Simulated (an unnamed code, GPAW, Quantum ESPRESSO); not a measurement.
## Monolayer T-CoS2: surface electronic structure

Aim: the bands that angle-resolved photoemission would see on monolayer T-CoS2, and the vacuum level.

Program: unnamed code, Quantum ESPRESSO 7.5 and GPAW 26.7.0. Level of theory: DFT, LDA, plane-wave PAW, default files, scalar-relativistic, in the first sound run; inputs show where later runs differ. Results are calculated unless marked as measured.

## Step 1: Set-up

The cell holds 3 atoms: 2 S and 1 Co. Its edges and angles: a = 3.093 Å, b = 3.093 Å, c = 17.539 Å, α = 90.0°, β = 90.0°, γ = 120.0°. It derives from CoS2. How the cell was made: sheets cut from a layered crystal; 1 sheet. Regions: L1, 1 atom (1 S); L2, 1 atom (1 Co); L3, 1 atom (1 S). Vacuum lies along c.

## Step 2: Layer-resolved bands, DOS and potential

The main run: bands along the zone's path, the projected DOS and the planar potential.

input.yaml

```yaml
crystal:
  lattice:
    - [3.0930692257, 0.0, 0.0]
    - [-1.5465346129, 2.6786765251, 0.0]
    - [0.0, 0.0, 17.5387351093]
  atoms:
    - { symbol: S, position: [0.0, 0.0, 0.5721131443] }
    - { symbol: Co, position: [0.6666666667, 0.3333333333, 0.5], spin: 2.0 }
    - { symbol: S, position: [0.3333333333, 0.6666666667, 0.4278868557] }
magnetization:
  spin_polarized: true
kpoints:
  mp_grid: { grid: [18, 18, 1] }
scf:
  occupations: { method: fermi_dirac, width: 0.05 }
  n_extra_bands: 8
hamiltonian:
  xc: lda
  pseudopotentials: { kind: paw }
output:
  forces: true
  write_potential: true
  volumetric_format: []
  efg: { contact_densities: true }
  dos:
    projected: true
    de: 0.05
    e_range: [-30, 12]
    method: { smearing: { sigma: 0.15, scheme: gaussian } }
  eigenstates:
    kpoints:
      - [0.33333333, 0.33333333, 0.0]
      - [0.31666667, 0.31666667, 0.0]
      - [0.3, 0.3, 0.0]
      - [0.28333333, 0.28333333, 0.0]
      - [0.26666667, 0.26666667, 0.0]
      - [0.25, 0.25, 0.0]
      # [... 40 more points ...]
      - [0.36666667, 0.26666667, 0.0]
      - [0.35, 0.3, 0.0]
    e_range: [-8.0, 4.0]
    unfold:
      supercell_matrix: [[1, 0, 0], [0, 1, 0], [0, 0, 1]]
      layers:
        axis: 3
        edges: [0.19982, 0.399379, 0.46579, 0.53421, 0.600621, 0.80018]
```

Started as:

```
> dft run input.yaml --threads 8 --pin off --max-ram 14336MiB --backend cpu --events-out ev --progress --plain --runs-dir out
```

Numbers of over 12 decimals in the logs are rounded to 6 here.

The program printed:

```text
scf.n_extra_bands = 8 over 15 filled bands (N_el = 29.0): the run solves 23 bands
Engine: dft, x86_64-unknown-linux-gnu
Pseudopotentials: kind: paw
Pseudopotential: S, paw, valence charge 6, recommended cutoff 420 eV (normal), S.paw
Pseudopotential: Co, paw, valence charge 17, recommended cutoff 420 eV (normal), Co.paw
Functional definition: SPW92
  exchange = slater_x
  correlation = pw_c
Crystal: 3 atoms, lattice volume = 145.314 Å³
Basis set: ecut = 420 eV, 2831 PW (Γ)
Bands: 23, of which v1, the nominal top of the filled ones, is band 15 counted from 1 (14 counted from 0)
Symmetry: 12 space group operations
Space group: P-3m1 (ITA 164), of the structure as read, at distance tolerance 5.3e-5 Å
Magnetic group: BNS 164.85 (UNI 1315), of the structure as read, at distance tolerance 5.3e-5 Å
k-points: 37 of 324
Non-local potential: S, projectors of the file, l = 0: 2, l = 1: 2, l = 2: 2
Non-local potential: Co, projectors of the file, l = 0: 3, l = 1: 2, l = 2: 3, l = 3: 1
PAW form: soft (Blöchl's): semilocal exchange-correlation on the pseudo side does not see the compensation charge
PAW frozen core: S, regenerated for the run's functional, and the local potential with it (the file was generated under x = pbe(κ = 0.804, μ = 0.219515), c = pbe(β = 0.066725))
PAW frozen core: Co, regenerated for the run's functional, and the local potential with it (the file was generated under x = pbe(κ = 0.804, μ = 0.219515), c = pbe(β = 0.066725))
PAW one-centre angular grid: S, 110 points (default); XC on 64 Gauss nodes
PAW one-centre angular grid: Co, 590 points (default); XC on 64 Gauss nodes
Initial density: superposition of atomic densities (neutral atoms: chi_scale 0, normalization atom)
Starting moments: Σ|m| = 2 μB on 1 of 3 sites
Initial wavefunctions: pseudopotential atomic-orbital guess
Functional: x = slater, c = lda
SCF iter   1: F=—  HF=-6802.484404 eV  |F-HF|=—  |Δ(HF+E_count)|=         —  Δρ=6.54e-2 (↑6.54e-2 ↓2.63e-2)  dr2=2.13e0  dr2_m=2.41e0  M=0.948 μB ∫|m|=0.965 μB  β_m=0.30  ethr=3.10e-3  ⟨swp⟩=10.5  Hψ=11847  notcnv=0  defer=20
Mixer restart at iter 1: flushing history
preconditioner: auto → LDOS  [metal: Δε(μ)=0.009 eV  Ē_g=11.444 eV  σ=0.050 eV  W_gap=0.05  n_scr=10 (ndim 8)  ℏωp=14.1 eV  f_vac=0.648  D(μ)=4.00/eV (n_scr^D=12)]
spin=Collinear: LDOS preconditioning applied to the charge; magnetization (m = ρ↑ − ρ↓) channel mixes plain (no charge-response kernel on spin).
SCF iter   2: F=—  HF=-6802.333476 eV  |F-HF|=—  |Δ(HF+E_count)|=   1.51e-1  Δρ=4.87e-2 (↑4.87e-2 ↓2.55e-2)  dr2=7.28e-1  dr2_m=1.69e0  M=0.767 μB ∫|m|=0.784 μB  β_m=0.65  ethr=3.10e-3  ⟨swp⟩=2.6  Hψ=2830  notcnv=0  defer=170
SCF iter   3: F=—  HF=-6802.928856 eV  |F-HF|=—  |Δ(HF+E_count)|=   5.95e-1  Δρ=2.24e-2 (↑2.24e-2 ↓4.83e-3)  dr2=4.19e-1  dr2_m=1.95e-1  M=0.295 μB ∫|m|=0.305 μB  β_m=0.64  ethr=2.51e-3  ⟨swp⟩=3.1  Hψ=3126  notcnv=0  defer=170
SCF iter   4: F=—  HF=-6802.795243 eV  |F-HF|=—  |Δ(HF+E_count)|=   1.34e-1  Δρ=7.99e-3 (↑3.86e-3 ↓7.99e-3)  dr2=7.93e-2  dr2_m=1.30e-2  M=0.062 μB ∫|m|=0.068 μB  β_m=0.69  ethr=1.45e-3  ⟨swp⟩=3.2  Hψ=3633  notcnv=0  defer=173
SCF iter   5: F=—  HF=-6802.796947 eV  |F-HF|=—  |Δ(HF+E_count)|=   1.70e-3  Δρ=2.23e-3 (↑9.82e-4 ↓2.23e-3)  dr2=7.44e-3  dr2_m=1.12e-3  M=0.036 μB ∫|m|=0.038 μB  β_m=0.71  ethr=2.73e-4  ⟨swp⟩=3.2  Hψ=2668  notcnv=0  defer=173
SCF iter   6: F=—  HF=-6802.798266 eV  |F-HF|=—  |Δ(HF+E_count)|=   1.32e-3  Δρ=9.30e-4 (↑3.88e-4 ↓9.30e-4)  dr2=1.43e-3  dr2_m=1.64e-4  M=0.017 μB ∫|m|=0.018 μB  β_m=0.59  ethr=2.56e-5  ⟨swp⟩=2.2  Hψ=2394  notcnv=0  defer=173
SCF iter   7: F=—  HF=-6802.798737 eV  |F-HF|=—  |Δ(HF+E_count)|=   4.71e-4  Δρ=1.36e-4 (↑6.10e-5 ↓1.36e-4)  dr2=2.28e-5  dr2_m=6.71e-6  M=0.004 μB ∫|m|=0.004 μB  β_m=0.63  ethr=4.91e-6  ⟨swp⟩=2.2  Hψ=2344  notcnv=0  defer=174
SCF iter   8: F=—  HF=-6802.798795 eV  |F-HF|=—  |Δ(HF+E_count)|=   5.74e-5  Δρ=6.32e-5 (↑6.32e-5 ↓4.51e-5)  dr2=6.43e-6  dr2_m=9.04e-7  M=0.002 μB ∫|m|=0.002 μB  β_m=0.79  ethr=7.87e-8  ⟨swp⟩=2.6  Hψ=3223  notcnv=0  defer=174
SCF iter   9: F=—  HF=-6802.798816 eV  |F-HF|=—  |Δ(HF+E_count)|=   2.16e-5  Δρ=8.73e-6 (↑8.73e-6 ↓5.37e-6)  dr2=8.72e-8  dr2_m=4.54e-8  M=0.000 μB ∫|m|=0.000 μB  β_m=0.81  ethr=2.22e-8  ⟨swp⟩=2.5  Hψ=2805  notcnv=0  defer=176
SCF iter  10: F=—  HF=-6802.798817 eV  |F-HF|=—  |Δ(HF+E_count)|=   8.17e-7  Δρ=2.47e-6 (↑2.31e-6 ↓2.47e-6)  dr2=2.13e-8  dr2_m=1.92e-9  M=0.000 μB ∫|m|=0.000 μB  β_m=0.76  ethr=3.01e-10  ⟨swp⟩=2.3  Hψ=2714  notcnv=0  defer=176
SCF iter  11: F=—  HF=-6802.798817 eV  |F-HF|=—  |Δ(HF+E_count)|=  4.51e-10  Δρ=3.65e-7 (↑3.34e-7 ↓3.65e-7)  dr2=1.30e-10  dr2_m=1.42e-10  M=0.000 μB ∫|m|=0.000 μB  β_m=0.88  ethr=7.33e-11  ⟨swp⟩=2.5  Hψ=2347  notcnv=0  defer=176
SCF iter  12: F=-6802.798817 eV  HF=-6802.798817 eV  |F-HF|=8.92e-10  |Δ(HF+E_count)|=   1.71e-9  Δρ=5.11e-7 (↑4.65e-7 ↓5.11e-7)  dr2=9.55e-10  dr2_m=4.46e-12  M=0.000 μB ∫|m|=0.000 μB  ethr=1.00e-12  ⟨swp⟩=14.9  Hψ=12746  notcnv=0
SCF 1 converged in 12 iterations: F = -6802.798817 eV  dr2 = 9.55e-10
  greatest PAW one-centre occupation: 1.001 electrons in one spin orbital (limit 2), on the Co atom at site 1 (counted from 0), in its partial waves of l = 1
WARN: the starting moments were not kept: the SCF closed with an absolute magnetisation of 6.9e-6 μB, where they sum to 2 μB in size (1 site). That is at most 0.1 of that sum. Measured as dr2_m measures the in/out step, that magnetisation stands 4.7e-11 eV from none, at or under the dr2_threshold of 1.0e-7 eV: it is no larger than a step whose dr2_m would equal this threshold. The system may hold no moment; this SCF  [...]
WARN: The output density's exchange-correlation potential varies sharply where the density is thin. Do not read a vacuum level from v_tot or v_xc, or from such a field of the output density. On a cell that repeats whose density bears no net charge and no dipole along the vacuum's axis use v_es (v_loc + v_h of the components); under efield.dipole_correction with no amplitude use v_es + v_field, which holds any externa [...]
NSCF: frozen V_eff on 48 k-points
SCF converged after 12 iterations
Magnetization: 0.0000 μB (14.5000 up, 14.5000 down)
Absolute magnetization: 0.0000 μB (∫|ρ↑−ρ↓|, with the PAW one-centre terms)
Spin contamination: 0.0000 ħ² per cell (⟨S²⟩ above its minimum at these occupations)
Per-site moments (μB) at R_I (Å): [(8.749001999212798e-7, 0.902676), (4.114694045788954e-6, 0.902676), (8.749001998048785e-7, 0.902676)]
Free energy (F): -6802.798817 eV
Harris-Foulkes:  -6802.798817 eV  (|F-HF|=8.92e-10)
Internal energy: -6802.775126 eV  (E = F + TS)
E sigma→0 (E₀):  -6802.786972 eV
Entropy (-TS):   -0.023691 eV (-7.897 meV/atom)
Fermi energy:    -1.041388 eV
--- Per-component energies (eV) ---
  E_band       = -668.359422
  E_kinetic    = 673.157768
  E_local      = -21697.260803  (includes V_loc(G=0)·N_el)
  E_nonlocal   = 519.134673
  E_hartree    = 10359.455942
  E_xc         = -351.546192
  E_vxc        = -381.959408  (∫ρ·V_xc dr)
  E_paw        = -2590.077537  (= ΣΔE_a)
  E_vpaw       = -500.340081  (= ΣTr[D̂ρ^β])
  E_aug_tail   = 0.000046  (compensation charges beyond the density's cutoff)
  E_ewald      = 6283.636332
  E_core_change = 0.724646  (= ΣΔE_core)
  E_smearing   = -0.023691  (= −TS)
  E_closure    = 0.000000  (closes the sum)
  Σ components = -6802.798817   (vs F -6802.798817, Δ=0.00e0)
--- Forces (eV/Å), atoms counted from 1 ---
  atom   1  S      0.00000000     0.00000000     0.08285058
  atom   2  Co     0.00000000     0.00000000     0.00000000
  atom   3  S     -0.00000000    -0.00000000    -0.08285058
  max |Σ_I F_I| component: 1.01e-28 eV/Å
--- PAW observables at the nuclei: V_zz in 10²¹ V/m², potentials from the cell's mean, atoms counted from 1 ---
  atom   1  S  V_zz =    -9.111343   η = 0.0000   by run symmetry: allowed
            electrostatic potential = -1624.055021 V   contact ρ = 19609.300087 e/Å³   contact ρ_s (e/Å³): all electrons +0.000004, valence +0.000004
  atom   2  Co V_zz =    +0.040448   η = 0.0000   by run symmetry: allowed
            electrostatic potential = -3373.107741 V   contact ρ = 114056.439394 e/Å³   contact ρ_s (e/Å³): all electrons -0.000006, valence +0.000005
  atom   3  S  V_zz =    -9.111343   η = 0.0000   by run symmetry: allowed
            electrostatic potential = -1624.055021 V   contact ρ = 19609.300087 e/Å³   contact ρ_s (e/Å³): all electrons +0.000004, valence +0.000004
--- Band table (eV; the first three rows and the last of 74) ---
  k-point 0 ↑: bands = [... 11 lower, -2.5439, -1.8599, -0.3446, -0.3446, 2.0032, 2.0032, 4.2538, 4.5449, ... 4 higher]
  k-point 1 ↑: bands = [... 11 lower, -2.4451, -1.9074, -0.4712, -0.3484, 1.7633, 1.9423, 4.3206, 4.6080, ... 4 higher]
  k-point 2 ↑: bands = [... 11 lower, -2.2169, -2.0420, -0.7284, -0.3804, 1.2133, 1.7965, 4.5128, 4.7856, ... 4 higher]
  k-point 36 ↓: bands = [... 11 lower, -4.0869, -2.1647, -1.4180, -1.4180, 0.4147, 0.4147, 5.8637, 7.4361, ... 4 higher]
```

Elapsed: 4.6 s, on 8 threads of AMD EPYC 7B13 (Zen 3), shared host; peak memory 0.74 GiB.

This step gave:

| Property | Result |
| --- | --- |
| free energy | -6802.7988 eV |
| energy at zero smearing | -6802.7870 eV |
| smearing term TS | 0.02369 eV |
| Fermi energy | -1.041 eV |
| symmetry operations | 12 |
| zero of energy | Fermi level |
| share of occupied states in no projected shell | 0.0125 of the occupied states in the window |
| DOS at the Fermi level | 2.887 states/eV/cell |
| work function, upper face | 5.979 eV |
| work function, lower face | 5.979 eV |

A(k,E), total, spin up over k along the path and E. Zero: Fermi level.

Ten even steps from '_' (0.0 eV⁻¹) to '@' (5.7 eV⁻¹), each cell a mean:
```
++--______::--__________________..----______________::----++
__..------..________....::::..______________________________
________________::==++**++****====--________________________
______..----++**++::..________::--====::____________________
##**==--::==::______________________::==**==--::::----****##
__..++**--____::--::::------::..--::______--==========::..__
----..__::==**==--++++::....==**======::..____..------------
________..--________::%%@@%%--..__..::==--==++**..__________
______..::________**++......==++------==**++--::==__________
____::::______..==..__________....________..::::--++--..____
++++..______::==..______________::________________..--==++++
::::--::..--==::__________________::__________________::::::
------++**--....::::::--==--::----====----**####****--------
______::------::__..====--====::____::----..______..--..____
____::..__::--__::--__________::::__::--______________::____
__::..__..::::**::______________..**--..::______________::__
**--..--++==::__::--..______..----..::....--------------==**
++++**==..__________::------::________::..______________::++
________________________________________::..__________::::__
__________________________________________..::__..----______
____________________________________________..--::__________
____________________________________________________________
```
Columns: k along the path (Å⁻¹) from 0 to 3.20; rows upwards: E (eV) from -7.7 to 1.50.

A(k,E), total, spin dn over k along the path and E. Zero: Fermi level.

Ten even steps from '0' (0.0 eV⁻¹) to '9' (5.7 eV⁻¹), each cell a mean:
```
530002300000000013300000002335
013331000011221000000000000000
000000002456566443000000000000
000133565210000234420000000000
764324200000000000246432233667
015630023223332132000344444210
331024643552114644421001333333
000013000028983101243456100000
000120000651114533346532400000
002200014100000110000122353100
551000241000000020000000013455
223213420000000002000000000222
333563112223432334433677663333
000233320144344200233100013100
002102302300000220230000000200
021012262000000016312000000020
631354202310001331211333333346
556410000023332000021000000025
000000000000000000002100000220
000000000000000000000120133000
000000000000000000000013200000
000000000000000000000000000000
```
Columns: k along the path (Å⁻¹) from 0 to 3.20; rows upwards: E (eV) from -7.7 to 1.50.

A(k,E), top over k along the path and E. Zero: Fermi level.

Ten even steps from '_' (0.00 eV⁻¹) to '@' (0.96 eV⁻¹), each cell a mean:
```
++--______..::__________________..----______________::::--++
__..----::..__________......________________________________
________________..::--==----==::::..________________________
______..::::--==--::__________..::::::..____________________
----::........______________________..::::..________..::----
____......__..++%%==::------::::##**..______________....____
________..--**----%%@@==::--@@@@====##--..______....________
________..==________..**%%**..______..++------==..__________
______::--________..__________________::++**----==..________
____----________..________________________::++++**@@++::____
%%%%::________..__________________________________..==##@@%%
--==**--......____________________..________________..------
----::++++..________________________..__..==========::::----
______..--==..______________..______..--==..________::______
____..____::++......__________....__--==______________..____
__..______..::##--______________..##==..::______________..__
--..__..--::..__==**--______::**++......__----------::::::--
------::__________..==**##**++..______..________________..::
________________________________________..____________....__
__________________________________________....____....______
______________________________________________....__________
____________________________________________________________
```
Columns: k along the path (Å⁻¹) from 0 to 3.20; rows upwards: E (eV) from -7.7 to 1.50.

A(k,E), middle over k along the path and E. Zero: Fermi level.

Ten even steps from '_' (0.0 eV⁻¹) to '@' (7.4 eV⁻¹), each cell a mean:
```
==::______..::__________________..----______________..::::==
____::::::..________________________________________________
________________..::....__......::..________________________
______..::--==++--..__________..::--==::____________________
@@##==----==--______________________::==##++==::--====##%%@@
..::**%%==______......::--::::..__________--******++++--....
++==::__::==++==----::..____::------::....__....--------==++
__________..________::%%@@%%--..__..::--::--====..__________
________..________****::..::++++--------==--......__________
____....______..==..__________....__________..__..::..______
----..______::--..______________..__________________..::----
....::....::::..__________________..__________________......
____..----::....::::::--==--::::------::--++++++++==::..____
______..::::::..__..====--====..____....::..______..::______
__________..::__::::__________::::__....______________..____
__________....==::______________..==::__________________..__
::..__..::::..__..::..________::..__....__..______......::::
::::::..____________..::::::..________..__________________..
______________________________________________________..____
__________________________________________________....______
______________________________________________..____________
____________________________________________________________
```
Columns: k along the path (Å⁻¹) from 0 to 3.20; rows upwards: E (eV) from -7.7 to 1.50.

(Continued in part 2 of 7.)

[Logs are printed without paths, hosts, clocks, repeated set-up lines and the standing remarks that a program may print on its own settings, such as how far it seeks lower states.]

[Hosts, paths, dates, database ids (printed as entryN), source tags and the programs' standing remarks are cut or masked in the printed files.]

[Maps of the electrostatic potential energy from the unnamed code leave out the sawtooth potential of an applied field or a dipole correction, so their vacuum need not be flat; work functions include it.]
